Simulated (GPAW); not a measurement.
# Li K-edge XANES of LiMoO2 (C2/m)

What does one-electron theory with a core hole give for the Li K edge of LiMoO2 (C2/m)?

Method: X-ray absorption from dipole matrix elements to empty bands, plane-wave PAW LDA, in GPAW 26.7.0.

This is a report of a sequence of runs, with most program output left out.

## 1. Set-up

Symmetry: C2/m, No. 12, monoclinic system. Conventional cell: a = 10.522 Å, b = 3.111 Å, c = 4.996 Å, α = 90.00°, β = 98.93°, γ = 90.00°. Nearest to Mo lie 6 O at 2.13 to 2.19 Å. Nearest to O lie 3 Mo at 2.17 to 2.19 Å and 3 Li at 2.18 to 2.31 Å. Nearest to O lie 3 Li at 1.99 to 2.15 Å and 3 Mo at 2.13 to 2.16 Å. Li has 6 O at 2.15 to 2.18 Å nearest. Nearest to Li lie 6 O at 1.99 to 2.31 Å. Farther neighbours and most contacts between anions are not listed.

Coordinates:

```xyz
8
Lattice="5.2609 -1.5555 0.0000 5.2609 1.5555 0.0000 -0.7760 0.0000 4.9359" Properties=species:S:1:pos:R:3 pbc="T T T"
Mo    7.7551    0.0000    1.0688
Mo    1.9907    0.0000    3.8671
O     8.5543    0.0000    3.1051
O     1.1915    0.0000    1.8308
O     5.7923    0.0000    4.2379
O     3.9535    0.0000    0.6980
Li    0.0000    0.0000    0.0000
Li    4.8729    0.0000    2.4679
```

## 2. Ground state of the crystal

The ground state comes first: it tells whether the system has a gap, which decides how the excited electron is treated.

Contents of scf.py:

```python
import numpy as np
from ase import Atoms
from ase.parallel import parprint, paropen
from gpaw import GPAW, PW, FermiDirac, Mixer, MixerDif, setup_paths
from gpaw.test import gen
setup_paths.insert(0, '.')
gen('Li', name='nch1s', xcname='LDA', corehole=(1, 0, 0), write_xml=True)
from gpaw.mpi import world
world.barrier()

atoms = Atoms('Mo2O4Li2',
    cell=[[5.260868, -1.555547, 0],
     [5.260868, 1.555547, 0],
     [-0.775951, 0, 4.935877]],
    scaled_positions=[[0.753023, 0.753023, 0.216542],
     [0.246977, 0.246977, 0.783458],
     [0.859403, 0.859403, 0.629079],
     [0.140597, 0.140597, 0.370921],
     [0.613829, 0.613829, 0.858595],
     [0.386171, 0.386171, 0.141405],
     [0, 0, 0],
     [0.5, 0.5, 0.5]],
    pbc=True)
atoms.calc = calc = GPAW(legacy_gpaw=True, mode=PW(500), xc='LDA', setups={6: 'nch1s'},
    kpts={'size': (8, 8, 5), 'gamma': True}, occupations=FermiDirac(0.05),
    charge=0, mixer=Mixer(0.1, 5, 50), maxiter=150,
    convergence={'density': 0.0001}, txt='scf.txt')
energy = atoms.get_potential_energy() + calc.get_reference_energy()
ef = calc.get_fermi_level()
out = dict(energy=energy, fermi=ef, forces=atoms.get_forces().tolist())
parprint(f'all-electron energy {energy:.4f} eV, Fermi level {ef:.4f} eV')
ev = np.array([[calc.get_eigenvalues(k, s) for k in range(len(calc.get_ibz_k_points()))] for s in range(calc.get_number_of_spins())])
out['homo'], out['lumo'], out['counts'] = ev[ev < ef].max(), ev[ev > ef].min(), sorted(set((ev < ef).sum((0, 2)).tolist()))
out['filled'] = (ev[:, 0] < ef).sum(1).tolist()
import json
with paropen('out.json', 'w') as f:
    json.dump(out, f)
```

The run is started by

```console
$ OMP_NUM_THREADS=1 mpirun -n 4 gpaw python scf.py
```

It took 2.2 min on 4 MPI ranks of Arm Neoverse N1, shared host; peak memory 0.27 GiB; 8.9 min of CPU time.

The mesh shows no gap, so the system is treated as a metal and the core electron is put at the Fermi level (neutral cell).

## 3. Spectrum without a core hole, Li atom 7

Without a hole the spectrum is the empty density of states of the right symmetry on the absorber, weighted by matrix elements. It needs only the small cell and serves as the baseline. The data set with a hole of occupation 0 only carries the core orbital.

The absorber has 4 O at 2.15 Å and 2 O at 2.18 Å (octahedral, site symmetry 2/m).

Contents of xas.py:

```python
import numpy as np
from ase import Atoms
from ase.parallel import parprint, paropen
from gpaw import GPAW, PW, FermiDirac, Mixer, MixerDif, setup_paths
from gpaw.test import gen
setup_paths.insert(0, '.')
gen('Li', name='nch1s', xcname='LDA', corehole=(1, 0, 0), write_xml=True)
from gpaw.mpi import world
world.barrier()

atoms = Atoms('Mo2O4Li2',
    cell=[[5.260868, -1.555547, 0],
     [5.260868, 1.555547, 0],
     [-0.775951, 0, 4.935877]],
    scaled_positions=[[0.753023, 0.753023, 0.216542],
     [0.246977, 0.246977, 0.783458],
     [0.859403, 0.859403, 0.629079],
     [0.140597, 0.140597, 0.370921],
     [0.613829, 0.613829, 0.858595],
     [0.386171, 0.386171, 0.141405],
     [0, 0, 0],
     [0.5, 0.5, 0.5]],
    pbc=True)
atoms.calc = calc = GPAW(legacy_gpaw=True, mode=PW(500), xc='LDA', setups={6: 'nch1s'},
    kpts={'size': (11, 11, 7), 'gamma': True}, occupations=FermiDirac(0.1),
    charge=0, mixer=Mixer(0.1, 5, 50), maxiter=150,
    convergence={'density': 0.0001}, txt='scf.txt')
energy = atoms.get_potential_energy() + calc.get_reference_energy()
ef = calc.get_fermi_level()
out = dict(energy=energy, fermi=ef, forces=atoms.get_forces().tolist())
parprint(f'all-electron energy {energy:.4f} eV, Fermi level {ef:.4f} eV')
ev = np.array([[calc.get_eigenvalues(k, s) for k in range(len(calc.get_ibz_k_points()))] for s in range(calc.get_number_of_spins())])
out['homo'], out['lumo'], out['counts'] = ev[ev < ef].max(), ev[ev > ef].min(), sorted(set((ev < ef).sum((0, 2)).tolist()))
out['filled'] = (ev[:, 0] < ef).sum(1).tolist()

from ase.units import Ha
from gpaw.xas import dipole_matrix_elements
nb = int(calc.get_number_of_electrons() / 2) + 61
top, nb = nb, nb + 8 + nb // 12
nscf = calc.fixed_density(kpts={'size': (7, 7, 4), 'gamma': True}, nbands=nb,
    convergence={'bands': top, 'eigenstates': 1e-5}, maxiter=60, txt='nscf.txt')
cell = atoms.cell.array
ops = [cell.T @ U.T @ np.linalg.inv(cell.T) for U in nscf.wfs.kd.symmetry.op_scc]
E = np.arange(-25, 34, 0.1)
fwhm = np.interp(E, [4, 25], [0.9, 3.5])
Y, X, zero, highest = 0, 0, 1e9, 1e9
for spin in range(nscf.get_number_of_spins()):
    wfs = nscf.wfs
    A = dipole_matrix_elements(wfs.setups[6])
    eps = np.zeros((wfs.kd.nibzkpts, nb))
    d = np.zeros((3, A.shape[1], wfs.kd.nibzkpts, nb), complex)
    for kpt in wfs.kpt_u:
        if kpt.s == spin and 6 in kpt.P_ani:
            eps[kpt.k] = kpt.eps_n * Ha
            d[:, :, kpt.k] = (kpt.weight * wfs.nspins / 2) ** 0.5 * np.inner(A, kpt.P_ani[6])
    world.sum(eps)
    world.sum(d)
    T = np.einsum('amkn,bmkn->abkn', d, d.conj()).real
    T = sum(np.einsum('ai,ijkn,bj->abkn', R, T, R) for R in ops) / len(ops)
    empty = eps > ef
    zero, highest = min(zero, eps[empty].min()), min(highest, eps[:, top - 1].min())
    lines = [(eps, T, empty)] if spin == 0 else lines + [(eps, T, empty)]
for eps, T, empty in lines:
    f = np.einsum('aakn->akn', T).reshape(3, -1)
    x = eps.ravel() - zero
    w = np.interp(x, E, fwhm) / 2.35482
    g = np.exp(-0.5 * ((E[:, None] - x) / w) ** 2) / (w * (2 * np.pi) ** 0.5)
    Y = Y + (f * empty.ravel()) @ g.T
    X = X + (f * ~empty.ravel()) @ g.T
out.update(E=E.round(2).tolist(), xas=Y.tolist(), xes=X.tolist(), zero=zero, valid=highest - zero, nk=len(eps), nb=nb)
for i in range(0, len(E), 10):
    parprint(f'{E[i]:7.2f}', *(f'{v:10.3e}' for v in Y[:, i]))
import json
with paropen('out.json', 'w') as f:
    json.dump(out, f)
```

The run is started by

```console
$ OMP_NUM_THREADS=1 mpirun -n 4 gpaw python xas.py
```

Run time: 6.5 min. Hardware: 4 MPI ranks; peak memory 0.49 GiB; 26 min of CPU time.

The Li K spectrum, Li atom 7, no core hole (energy from the lowest empty level; intensity scaled to a mean of 1 over the first 20 eV; polarised curves are means over the symmetry-equivalent atoms):

```csv
E (eV),isotropic,ε ∥ x,ε ∥ y,ε ∥ z
-2.00,0.00,0.00,0.00,0.00
-1.25,0.00,0.00,0.00,0.00
-0.50,0.00,0.00,0.00,0.00
0.25,0.01,0.01,0.02,0.01
1.00,0.06,0.07,0.05,0.07
1.75,0.19,0.23,0.13,0.21
2.50,0.38,0.43,0.34,0.37
3.25,0.14,0.21,0.12,0.09
4.00,0.11,0.20,0.07,0.07
4.75,0.25,0.23,0.21,0.31
5.50,0.47,0.42,0.34,0.63
6.25,0.63,0.61,0.46,0.81
7.00,0.78,0.66,0.77,0.92
7.75,0.90,0.71,0.98,1.01
8.50,1.08,0.84,1.05,1.35
9.25,1.58,1.60,1.22,1.91
10.00,2.31,3.26,1.69,1.97
10.75,2.78,4.00,2.50,1.86
11.50,2.81,3.09,3.32,2.02
12.25,2.60,2.05,3.50,2.26
13.00,2.26,1.34,3.00,2.43
13.75,1.79,0.95,2.10,2.31
14.50,1.29,0.82,1.24,1.81
15.25,0.91,0.82,0.73,1.19
16.00,0.69,0.78,0.54,0.75
16.75,0.57,0.63,0.51,0.56
17.50,0.51,0.49,0.55,0.50
18.25,0.51,0.47,0.57,0.48
19.00,0.51,0.55,0.54,0.45
19.75,0.53,0.67,0.48,0.44
20.50,0.56,0.77,0.45,0.46
21.25,0.60,0.81,0.46,0.53
22.00,0.64,0.81,0.50,0.61
22.75,0.68,0.77,0.58,0.69
23.50,0.69,0.71,0.65,0.72
24.25,0.68,0.66,0.70,0.69
25.00,0.65,0.63,0.70,0.63
25.75,0.62,0.62,0.67,0.56
26.50,0.58,0.62,0.62,0.51
27.25,0.56,0.62,0.56,0.50
28.00,0.53,0.60,0.50,0.49
28.75,0.51,0.58,0.45,0.49
29.50,0.48,0.54,0.42,0.48
30.25,0.45,0.50,0.39,0.47
31.00,0.43,0.44,0.38,0.46
31.75,0.40,0.38,0.37,0.44
```

Main maxima below 24 eV (height): 2.5 eV (0.38), 11.1 eV (2.84) and 23.6 eV (0.69). A K edge sees empty p states on the absorber.

The same matrix elements for filled bands give the Li K emission of Li atom 7 (ground-state approximation; energy from the lowest empty level, largest value 1):

```csv
E (eV),emission
-24.00,0.00
-23.25,0.00
-22.50,0.00
-21.75,0.00
-21.00,0.00
-20.25,0.07
-19.50,0.19
-18.75,0.07
-18.00,0.00
-17.25,0.00
-16.50,0.00
-15.75,0.00
-15.00,0.00
-14.25,0.00
-13.50,0.00
-12.75,0.00
-12.00,0.00
-11.25,0.00
-10.50,0.00
-9.75,0.00
-9.00,0.00
-8.25,0.11
-7.50,0.60
-6.75,1.00
-6.00,0.61
-5.25,0.41
-4.50,0.33
-3.75,0.09
-3.00,0.00
-2.25,0.03
-1.50,0.02
-0.75,0.01
0.00,0.01
0.75,0.00
1.50,0.00
2.25,0.00
3.00,0.00
```

Emission maxima: -19.6 eV (0.19) and -6.8 eV (1.00).

## 4. Spectrum without a core hole, Li atom 8

The absorber has 2 O at 1.99 Å and 4 O at 2.31 Å (distorted octahedral, site symmetry 2/m).

xas.py, as its differences from that of step 3:

```diff
@@ -23,3 +23,3 @@
     pbc=True)
-atoms.calc = calc = GPAW(legacy_gpaw=True, mode=PW(500), xc='LDA', setups={6: 'nch1s'},
+atoms.calc = calc = GPAW(legacy_gpaw=True, mode=PW(500), xc='LDA', setups={7: 'nch1s'},
     kpts={'size': (11, 11, 7), 'gamma': True}, occupations=FermiDirac(0.1),
@@ -48,3 +48,3 @@
     wfs = nscf.wfs
-    A = dipole_matrix_elements(wfs.setups[6])
+    A = dipole_matrix_elements(wfs.setups[7])
     eps = np.zeros((wfs.kd.nibzkpts, nb))
@@ -52,5 +52,5 @@
     for kpt in wfs.kpt_u:
-        if kpt.s == spin and 6 in kpt.P_ani:
+        if kpt.s == spin and 7 in kpt.P_ani:
             eps[kpt.k] = kpt.eps_n * Ha
-            d[:, :, kpt.k] = (kpt.weight * wfs.nspins / 2) ** 0.5 * np.inner(A, kpt.P_ani[6])
+            d[:, :, kpt.k] = (kpt.weight * wfs.nspins / 2) ** 0.5 * np.inner(A, kpt.P_ani[7])
     world.sum(eps)
```

Wall time 6.5 min (4 MPI ranks); peak memory 0.5 GiB.

The Li K spectrum, Li atom 8, no core hole (energy from the lowest empty level; intensity scaled to a mean of 1 over the first 20 eV; polarised curves are means over the symmetry-equivalent atoms):

```csv
E (eV),isotropic,ε ∥ x,ε ∥ y,ε ∥ z
-2.0,0.00,0.00,0.00,0.00
-1.5,0.00,0.00,0.00,0.00
-1.0,0.00,0.00,0.00,0.00
-0.5,0.00,0.00,0.00,0.00
0.0,0.01,0.00,0.02,0.00
0.5,0.03,0.03,0.03,0.01
1.0,0.07,0.09,0.06,0.05
1.5,0.15,0.17,0.15,0.13
2.0,0.30,0.27,0.31,0.32
2.5,0.36,0.34,0.30,0.45
3.0,0.20,0.21,0.15,0.24
3.5,0.09,0.12,0.06,0.08
4.0,0.10,0.13,0.10,0.08
4.5,0.20,0.15,0.29,0.16
5.0,0.41,0.25,0.67,0.29
5.5,0.63,0.41,1.10,0.38
6.0,0.79,0.56,1.35,0.47
6.5,0.91,0.69,1.48,0.55
7.0,1.01,0.92,1.46,0.66
7.5,1.13,1.36,1.24,0.80
8.0,1.29,1.82,1.14,0.90
8.5,1.34,1.91,1.23,0.89
9.0,1.30,1.79,1.31,0.82
9.5,1.32,1.90,1.31,0.75
10.0,1.41,2.14,1.39,0.71
10.5,1.62,2.28,1.82,0.75
11.0,1.94,2.35,2.52,0.94
11.5,2.24,2.39,3.03,1.30
12.0,2.38,2.31,3.00,1.84
12.5,2.40,2.08,2.53,2.59
13.0,2.38,1.77,1.98,3.39
13.5,2.30,1.51,1.51,3.89
14.0,2.10,1.35,1.16,3.79
14.5,1.77,1.24,0.90,3.17
15.0,1.41,1.13,0.73,2.36
15.5,1.10,0.98,0.63,1.67
16.0,0.86,0.80,0.58,1.21
16.5,0.71,0.62,0.56,0.95
17.0,0.62,0.48,0.57,0.83
17.5,0.58,0.39,0.57,0.78
18.0,0.56,0.36,0.57,0.76
18.5,0.54,0.36,0.55,0.73
19.0,0.53,0.39,0.51,0.69
19.5,0.52,0.44,0.48,0.63
20.0,0.51,0.51,0.45,0.57
20.5,0.50,0.57,0.43,0.50
21.0,0.49,0.62,0.41,0.45
21.5,0.49,0.66,0.40,0.41
22.0,0.49,0.68,0.41,0.39
22.5,0.50,0.69,0.42,0.39
23.0,0.51,0.69,0.44,0.40
23.5,0.52,0.68,0.48,0.41
24.0,0.54,0.67,0.51,0.44
24.5,0.57,0.67,0.56,0.48
25.0,0.60,0.67,0.61,0.52
25.5,0.63,0.67,0.65,0.57
26.0,0.66,0.67,0.69,0.61
26.5,0.68,0.68,0.71,0.65
27.0,0.69,0.67,0.72,0.68
27.5,0.69,0.66,0.71,0.70
28.0,0.68,0.64,0.70,0.69
28.5,0.66,0.62,0.68,0.66
29.0,0.63,0.59,0.67,0.62
29.5,0.60,0.57,0.66,0.58
30.0,0.57,0.55,0.65,0.52
30.5,0.55,0.53,0.65,0.47
31.0,0.52,0.51,0.64,0.43
31.5,0.50,0.48,0.62,0.40
32.0,0.48,0.46,0.60,0.37
```

Main maxima below 24 eV (height): 2.4 eV (0.37), 8.4 eV (1.34) and 12.3 eV (2.40). 

The same matrix elements for filled bands give the Li K emission of Li atom 8 (ground-state approximation; energy from the lowest empty level, largest value 1):

```csv
E (eV),emission
-24.00,0.00
-23.25,0.00
-22.50,0.00
-21.75,0.00
-21.00,0.00
-20.25,0.08
-19.50,0.22
-18.75,0.08
-18.00,0.00
-17.25,0.00
-16.50,0.00
-15.75,0.00
-15.00,0.00
-14.25,0.00
-13.50,0.00
-12.75,0.00
-12.00,0.00
-11.25,0.00
-10.50,0.00
-9.75,0.00
-9.00,0.00
-8.25,0.12
-7.50,0.60
-6.75,0.98
-6.00,0.75
-5.25,0.55
-4.50,0.36
-3.75,0.08
-3.00,0.00
-2.25,0.04
-1.50,0.05
-0.75,0.03
0.00,0.01
0.75,0.00
1.50,0.00
2.25,0.00
3.00,0.00
```

Emission maxima: -19.6 eV (0.23) and -6.6 eV (1.00).

## 5. Supercell without a hole, the energy reference

The photon energy needs a difference of total energies, so the cell and mesh of the coming hole run are first run without a hole.

Contents of scf.py:

```python
import numpy as np
from ase import Atoms
from ase.parallel import parprint, paropen
from gpaw import GPAW, PW, FermiDirac, Mixer, MixerDif, setup_paths
from gpaw.test import gen
setup_paths.insert(0, '.')
gen('Li', name='nch1s', xcname='LDA', corehole=(1, 0, 0), write_xml=True)
from gpaw.mpi import world
world.barrier()

atoms = Atoms('Mo8O16Li8',
    cell=[[4.484917, -1.555547, 4.935877],
     [5.260868, 4.666641, 0],
     [-6.036819, 1.555547, 4.935877]],
    scaled_positions=[[0.67303825, 0.3765115, 0.54350375],
     [0.17303825, 0.3765115, 0.04350375],
     [0.42303825, 0.8765115, 0.79350375],
     [0.92303825, 0.8765115, 0.29350375],
     [0.57696175, 0.1234885, 0.20649625],
     [0.07696175, 0.1234885, 0.70649625],
     [0.32696175, 0.6234885, 0.45649625],
     [0.82696175, 0.6234885, 0.95649625],
     [0.95909175, 0.4297015, 0.66998725],
     [0.45909175, 0.4297015, 0.16998725],
     [0.70909175, 0.9297015, 0.91998725],
     [0.20909175, 0.9297015, 0.41998725],
     [0.29090825, 0.0702985, 0.08001275],
     [0.79090825, 0.0702985, 0.58001275],
     [0.04090825, 0.5702985, 0.33001275],
     [0.54090825, 0.5702985, 0.83001275],
     [0.88966925, 0.3069145, 0.96892575],
     [0.38966925, 0.3069145, 0.46892575],
     [0.63966925, 0.8069145, 0.21892575],
     [0.13966925, 0.8069145, 0.71892575],
     [0.36033075, 0.1930855, 0.78107425],
     [0.86033075, 0.1930855, 0.28107425],
     [0.11033075, 0.6930855, 0.03107425],
     [0.61033075, 0.6930855, 0.53107425],
     [0, 0, 0],
     [0.5, 0, 0.5],
     [0.75, 0.5, 0.25],
     [0.25, 0.5, 0.75],
     [0.625, 0.25, 0.875],
     [0.125, 0.25, 0.375],
     [0.375, 0.75, 0.125],
     [0.875, 0.75, 0.625]],
    pbc=True)
atoms.calc = calc = GPAW(legacy_gpaw=True, mode=PW(500), xc='LDA', setups={24: 'nch1s'},
    kpts={'size': (3, 3, 3), 'gamma': True}, occupations=FermiDirac(0.1),
    charge=0, mixer=Mixer(0.1, 5, 50), maxiter=150,
    convergence={'density': 0.0001}, txt='scf.txt')
energy = atoms.get_potential_energy() + calc.get_reference_energy()
ef = calc.get_fermi_level()
out = dict(energy=energy, fermi=ef, forces=atoms.get_forces().tolist())
parprint(f'all-electron energy {energy:.4f} eV, Fermi level {ef:.4f} eV')
ev = np.array([[calc.get_eigenvalues(k, s) for k in range(len(calc.get_ibz_k_points()))] for s in range(calc.get_number_of_spins())])
out['homo'], out['lumo'], out['counts'] = ev[ev < ef].max(), ev[ev > ef].min(), sorted(set((ev < ef).sum((0, 2)).tolist()))
out['filled'] = (ev[:, 0] < ef).sum(1).tolist()
import json
with paropen('out.json', 'w') as f:
    json.dump(out, f)
```

The run is started by

```console
$ OMP_NUM_THREADS=1 mpirun -n 4 gpaw python scf.py
```

Elapsed: 6 min, on 4 MPI ranks; peak memory 0.58 GiB; 24 min of CPU time.

Reference energy: -914467.831 eV with the cores included.

[end of part 1 of 3]

[Logs are printed without paths, hosts, clocks, repeated set-up lines and the standing remarks that a program may print on its own settings, such as how far it seeks lower states.]

[Hosts, paths, dates, database ids (printed as entryN), source tags and the programs' standing remarks are cut or masked in the printed files.]

[Lists of maxima count a maximum above −3 eV only where it reaches 4 % of the highest in the window and stands out from its surroundings by 2 % of it (1.5 % where it reaches 55 %); shoulders and weaker maxima are passed over, and of the rest the first, up to two pre-edge ones and the few strongest are named.]
